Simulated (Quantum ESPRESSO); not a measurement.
# Optical response of HfS2

Wanted: where HfS2 starts to absorb, how strongly, and its refractive index.

Program: Quantum ESPRESSO 7.5. Level of theory: DFT, PBE, plane waves with norm-conserving potentials (PseudoDojo), scalar-relativistic, independent-particle optical response without local fields and without the non-local commutator. Results are calculated unless marked as measured.

This account leaves out most program logs.

### Step 1. Starting point

It takes space group P-3m1 (No. 164, trigonal). The conventional cell has a = 3.640 Å, b = 3.640 Å, c = 6.056 Å, α = 90.00°, β = 90.00°, γ = 120.00°. Hf has 6 S at 2.54 Å nearest. S has 3 Hf at 2.54 Å nearest. Farther neighbours and most contacts between anions are not listed.

### Step 2. Ground state

The self-consistent density comes first; it also tells whether there is a gap, which decides the occupations and the need for a Drude term.

This step: DFT, PBE, plane waves with norm-conserving potentials (PseudoDojo), scalar-relativistic, ground state (Quantum ESPRESSO 7.5).

scf.in reads:

```
&control
  calculation = 'scf'
  prefix = 'x'
  outdir = './tmp'
  pseudo_dir = './'
  verbosity = 'high'
/
&system
  ibrav = 0
  nat = 3
  ntyp = 2
  ecutwfc = 70
  occupations = 'smearing'
  smearing = 'fd'
  degauss = 0.003675
  nbnd = 16
/
&electrons
  conv_thr = 1e-09
  electron_maxstep = 100
/
ATOMIC_SPECIES
  Hf 1.0 Hf.upf
  S 1.0 S.upf
CELL_PARAMETERS angstrom
  3.639664179986 0.000000000000 0.000000000000
  -1.819832089993 3.152041641112 0.000000000000
  0.000000000000 0.000000000000 6.055562470000
ATOMIC_POSITIONS crystal
  Hf 0.000000000000 0.000000000000 0.000000000000
  S 0.333333333333 0.666666666667 0.236047950000
  S 0.666666666667 0.333333333333 0.763952050000
K_POINTS automatic
  7 7 4 0 0 0
```

Command:

```console
$ mpirun -n 4 pw.x -nk 4 -in scf.in
```

It took 8.6 s on 4 MPI ranks of Arm Neoverse V2, shared host; peak memory 0.09 GiB.

Numbers from this step:

* total energy: -157.3 Ry
* gap on the k-mesh: 1.256 eV
* direct gap on the mesh: 1.941 eV

There is a gap, 1.26 eV on this mesh (points off the mesh can give less), so no carriers' term is needed.

### Step 3. Ground state with the final occupations

With the gap or the metal settled, the ground state is repeated with the fitting occupations, and the later steps take its density.

scf.in, as its differences from that of step 2:

```diff
@@ -12,6 +12,3 @@
   ecutwfc = 70
-  occupations = 'smearing'
-  smearing = 'fd'
-  degauss = 0.003675
-  nbnd = 16
+  occupations = 'fixed'
 /
```

Command:

```console
$ mpirun -n 4 pw.x -nk 4 -in scf.in
```

Wall time 9.5 s (4 MPI ranks); peak memory 0.09 GiB.

### Step 4. Bands on the whole mesh, 10×10×5

The response needs many more empty bands than the density does.

This step: DFT, PBE, plane waves with norm-conserving potentials (PseudoDojo), scalar-relativistic, bands at fixed density (Quantum ESPRESSO 7.5).

nscf.in, as its differences from scf.in of step 3:

```diff
@@ -1,3 +1,3 @@
 &control
-  calculation = 'scf'
+  calculation = 'nscf'
   prefix = 'x'
@@ -5,3 +5,2 @@
   pseudo_dir = './'
-  verbosity = 'high'
 /
@@ -13,2 +12,5 @@
   occupations = 'fixed'
+  nbnd = 39
+  nosym = .true.
+  noinv = .true.
 /
@@ -17,2 +19,3 @@
   electron_maxstep = 100
+  diago_full_acc = .true.
 /
@@ -30,2 +33,2 @@
 K_POINTS automatic
-  7 7 4 0 0 0
+  10 10 5 0 0 0
```

Command:

```console
$ mpirun -n 4 pw.x -nk 4 -in nscf.in
```

Elapsed: 5.1 min, on 4 MPI ranks; peak memory 0.07 GiB.

### Step 5. Dielectric function

The spectrum is a sum over vertical transitions between filled and empty bands at the fixed density, so many empty bands are needed.

This step: DFT, PBE, plane waves with norm-conserving potentials (PseudoDojo), scalar-relativistic, independent-particle optical response without local fields and without the non-local commutator (Quantum ESPRESSO 7.5).

epsilon.in reads:

```
&inputpp
  prefix = 'x'
  outdir = './tmp'
  calculation = 'eps'
/
&energy_grid
  smeartype = 'gauss'
  intersmear = 0.2
  wmin = 0.0
  wmax = 22
  nw = 500
/
```

Command:

```console
$ mpirun -n 4 epsilon.x -nk 4 -in epsilon.in
```

It took 1.7 s on 4 MPI ranks; peak memory 0.05 GiB.

This step gave:

```
electronic dielectric constant ε∞, mean over x, y and z (by symmetry where fewer were run) : 10.30
main peak of Im epsilon, first axis                                                        : 2.485 eV
```

Some rows of epsi_x.dat:

```text
# energy grid [eV]     epsi_x  epsi_y  epsi_z
#
    0.176352705    0.034625806    0.034625806    0.015257734
    1.234468938    0.406330043    0.406330043    0.177364435
    2.292585170   14.226433111   14.226433111    4.431443531
    3.350701403   11.071029242   11.071029242    5.062654907
    4.408817635    4.487890654    4.487890654    3.742428677
    5.466933868    9.566466545    9.566466546    6.228424844
    6.525050100    9.144156503    9.144156504    6.603236018
    7.583166333    5.152388704    5.152388705    7.388047712
    8.641282565    5.127153994    5.127153995    8.964945770
    9.699398798    4.219336978    4.219336980    4.497708809
   10.757515030    2.993287539    2.993287541    2.633874289
   11.815631263    2.808121534    2.808121536    2.298690891
   12.873747495    2.670474087    2.670474090    3.074227195
   13.931863727    2.253209243    2.253209247    2.788696321
   14.989979960    1.754906611    1.754906616    1.593626234
   16.048096192    1.176724716    1.176724722    1.150592907
   17.106212425    0.751690254    0.751690263    0.777623060
   18.164328657    0.434159236    0.434159248    0.573000251
   19.222444890    0.380358180    0.380358197    0.359156011
   20.280561122    0.266204359    0.266204384    0.284163946
   21.338677355    0.251611791    0.251611833    0.247751102
```

The Im ε has structure finer than the step of the table below, so its rows give means over 0.5 eV, whole bins alone (the curve runs from 0 to 22 eV). Peaks (eV: height): E ∥ x or y 2.47: 25.0, 3.22: 12.3, 6.30: 10.7; E ∥ z 2.51: 7.28, 3.44: 6.34, 6.04: 9.67, 6.70: 8.29, 8.77: 9.72, 13.54: 3.83.

Values under the direct gap are tails of Lorentzian lines. Table of Im ε by photon energy; means over each step:

```tsv
photon energy (eV)	E ∥ x or y	E ∥ z
0.5	0.107	0.0469
1.0	0.278	0.121
1.5	0.767	0.357
2.0	5.59	2.85
2.5	21.4	5.72
3.0	10.2	3.79
3.5	8.35	5.05
4.0	3.41	3.71
4.5	4.57	3.81
5.0	5.83	4.61
5.5	9.43	6.07
6.0	9.41	8.54
6.5	9.69	7.16
7.0	7.93	7.38
7.5	5.74	7.10
8.0	5.13	7.45
8.5	4.91	8.15
9.0	4.26	7.88
9.5	4.23	5.21
10.0	3.99	3.28
10.5	3.36	2.95
11.0	2.31	2.59
11.5	2.16	2.40
12.0	2.48	2.32
12.5	2.55	2.60
13.0	2.50	2.87
13.5	2.47	3.56
14.0	2.10	2.61
14.5	1.92	1.69
15.0	1.68	1.48
15.5	1.31	1.22
16.0	1.12	1.07
16.5	0.851	0.907
17.0	0.753	0.820
17.5	0.519	0.668
18.0	0.457	0.553
18.5	0.357	0.442
19.0	0.366	0.404
19.5	0.329	0.298
20.0	0.282	0.280
20.5	0.269	0.277
21.0	0.240	0.239
21.5	0.215	0.226
```

Table of Re ε by photon energy:

```tsv
photon energy (eV)	E ∥ x or y	E ∥ z
0	11.5	7.88
1	12.6	8.37
2	21.4	11.5
3	3.89	5.81
4	3.40	5.45
5	7.75	7.97
6	2.88	5.45
7	-0.747	3.22
8	-0.815	1.78
9	-0.944	-1.92
10	-1.58	-2.37
11	-1.47	-0.730
12	-0.554	-0.196
13	-0.712	-0.556
14	-1.15	-1.97
15	-1.22	-1.37
16	-0.932	-0.911
17	-0.756	-0.755
18	-0.466	-0.496
19	-0.239	-0.338
20	-0.0880	-0.0944
21	0.0265	0.0353
22	0.152	0.183
```

The loss function −Im 1/ε at q → 0 has structure finer than the step of the table below, so its rows give means over 1 eV, whole bins alone (the curve runs from 0 to 22 eV). Peaks (eV: height): E ∥ x or y 21.5: 4.69; E ∥ z 20.8: 4.64.

Values under the direct gap are tails of Lorentzian lines. Loss function −Im 1/ε at q → 0 against energy loss; means over each step:

```tsv
energy loss (eV)	E ∥ x or y	E ∥ z
1	0.00177	0.00182
2	0.0124	0.0230
3	0.0777	0.0668
4	0.147	0.0797
5	0.0741	0.0634
6	0.0925	0.0881
7	0.126	0.114
8	0.192	0.127
9	0.221	0.122
10	0.232	0.211
11	0.338	0.339
12	0.397	0.407
13	0.374	0.335
14	0.389	0.263
15	0.403	0.389
16	0.486	0.521
17	0.614	0.673
18	0.990	0.914
19	1.88	1.49
20	3.09	2.97
21	3.99	3.95
```

Refractive index n and extinction k against photon energy:

```tsv
photon energy (eV)	n, E ∥ x or y	k, E ∥ x or y	n, E ∥ z	k, E ∥ z
0	3.39	0	2.81	0
2	4.66	0.548	3.42	0.492
4	2.01	0.805	2.41	0.596
6	2.53	1.88	2.87	1.67
8	1.45	1.70	2.17	1.71
10	1.13	1.69	0.901	1.78
12	0.953	1.21	1.05	1.14
14	0.808	1.34	0.781	1.61
16	0.530	1.10	0.531	1.09
18	0.334	0.760	0.360	0.791
20	0.325	0.440	0.320	0.444
22	0.434	0.189	0.484	0.226
```

The reflectivity at normal incidence has structure finer than the step of the table below, so its rows give means over 0.5 eV, whole bins alone (the curve runs from 0 to 22 eV). Peaks (eV: height): E ∥ x or y 2.69: 55.5, 3.53: 45.7, 7.27: 44.3, 10.80: 42.4, 16.58: 48.7, 17.55: 54.9, 18.25: 52.0; E ∥ z 9.83: 49.9, 14.28: 47.7, 15.65: 48.0, 17.33: 47.1, 17.81: 48.3, 18.34: 50.3, 19.40: 46.7.

Reflectivity at normal incidence against photon energy; means over each step:

```tsv
photon energy (eV)	E ∥ x or y (%)	E ∥ z (%)
0.5	30.1	22.8
1.0	31.5	23.7
1.5	34.7	25.8
2.0	41.8	29.7
2.5	52.3	29.5
3.0	39.8	23.6
3.5	39.6	26.2
4.0	18.6	22.1
4.5	23.5	23.0
5.0	28.2	26.2
5.5	35.3	28.9
6.0	36.1	33.7
6.5	40.0	30.2
7.0	41.5	31.4
7.5	39.2	31.5
8.0	34.8	32.6
8.5	34.4	36.1
9.0	34.7	45.3
9.5	32.2	47.8
10.0	36.9	45.9
10.5	37.9	37.6
11.0	39.6	33.6
11.5	25.8	28.6
12.0	27.1	25.7
12.5	26.9	22.0
13.0	29.2	26.1
13.5	31.5	31.0
14.0	35.9	44.5
14.5	34.2	45.5
15.0	39.3	43.3
15.5	43.3	45.0
16.0	42.5	42.2
16.5	47.7	42.1
17.0	45.5	42.7
17.5	52.7	45.2
18.0	47.8	44.6
18.5	47.0	44.9
19.0	39.3	43.1
19.5	38.5	44.4
20.0	34.1	34.8
20.5	29.2	31.1
21.0	25.4	24.7
21.5	22.9	22.0
```

From ε follow the optical constants at some laser and lamp lines:

```tsv
wavelength (nm)	n xy	k xy	R (%) xy	1/α xy	n z	k z	R (%) z	1/α z
1550	3.49	0.027	30.8	4.5 µm	2.86	0.014	23.2	8.5 µm
1064	3.63	0.049	32.2	1.7 µm	2.93	0.027	24.1	3.2 µm
633	4.57	0.431	41.5	117 nm	3.43	0.394	30.7	128 nm
450	2.59	3.150	54.6	11 nm	2.70	0.911	25.6	39 nm
365	2.42	2.271	42.6	13 nm	2.97	0.983	29.0	30 nm
308	2.06	0.784	17.4	31 nm	2.46	0.569	20.0	43 nm
193	2.26	2.106	40.0	7.3 nm	2.37	1.400	28.8	11 nm
```

Below the direct gap, k and the depth come from the tails of the Lorentzian lines, not from transitions.

Rows near the edge hang on the gap, which this functional as a rule makes too small, and phonon-assisted absorption is left out.

### Step 6. Results

```json
{
 "electronic dielectric constant ε∞, mean over x, y and z (by symmetry where fewer were run) (independent particles)": "10.3",
 "main peak of Im epsilon, first axis": "2.49 eV"
}
```

At this level (PBE, independent particles) HfS2 has a mean ε∞ = 10.3 and n = 3.49 at 1550 nm (E ∥ x), and Im ε peaks at 2.5 eV (E ∥ x). Distinct maxima of Im ε, read by a parabola through the highest points, lie at 2.49 eV (25), 3.23 eV (12), 5.56 eV (10) and 6.30 eV (11) for E ∥ x or y. The static values by axis are 11.51 (xy), 7.88 (z). Excitons and phonon-assisted transitions are missing, and so are local fields; PBE gaps are as a rule too small, which pulls the onset down and ε∞ up. Spin-orbit coupling is left out although heavy atoms are present. epsilon.x leaves out the commutator of the non-local potential, so its intensities are off, as a rule too high. The sum runs over mesh points, so small or evenly spaced maxima can still be ripples of the mesh. The mesh misses the corner K of the hexagonal zone, so gaps read from it can be too wide where band edges lie there.

[Machine, clock, banner and «Message from routine» lines are left out of the logs.]

[Logs are printed without paths, hosts, clocks, repeated set-up lines and the standing remarks that a program may print on its own settings, such as how far it seeks lower states.]

[Hosts, paths, dates, database ids (printed as entryN), source tags and the programs' standing remarks are cut or masked in the printed files.]
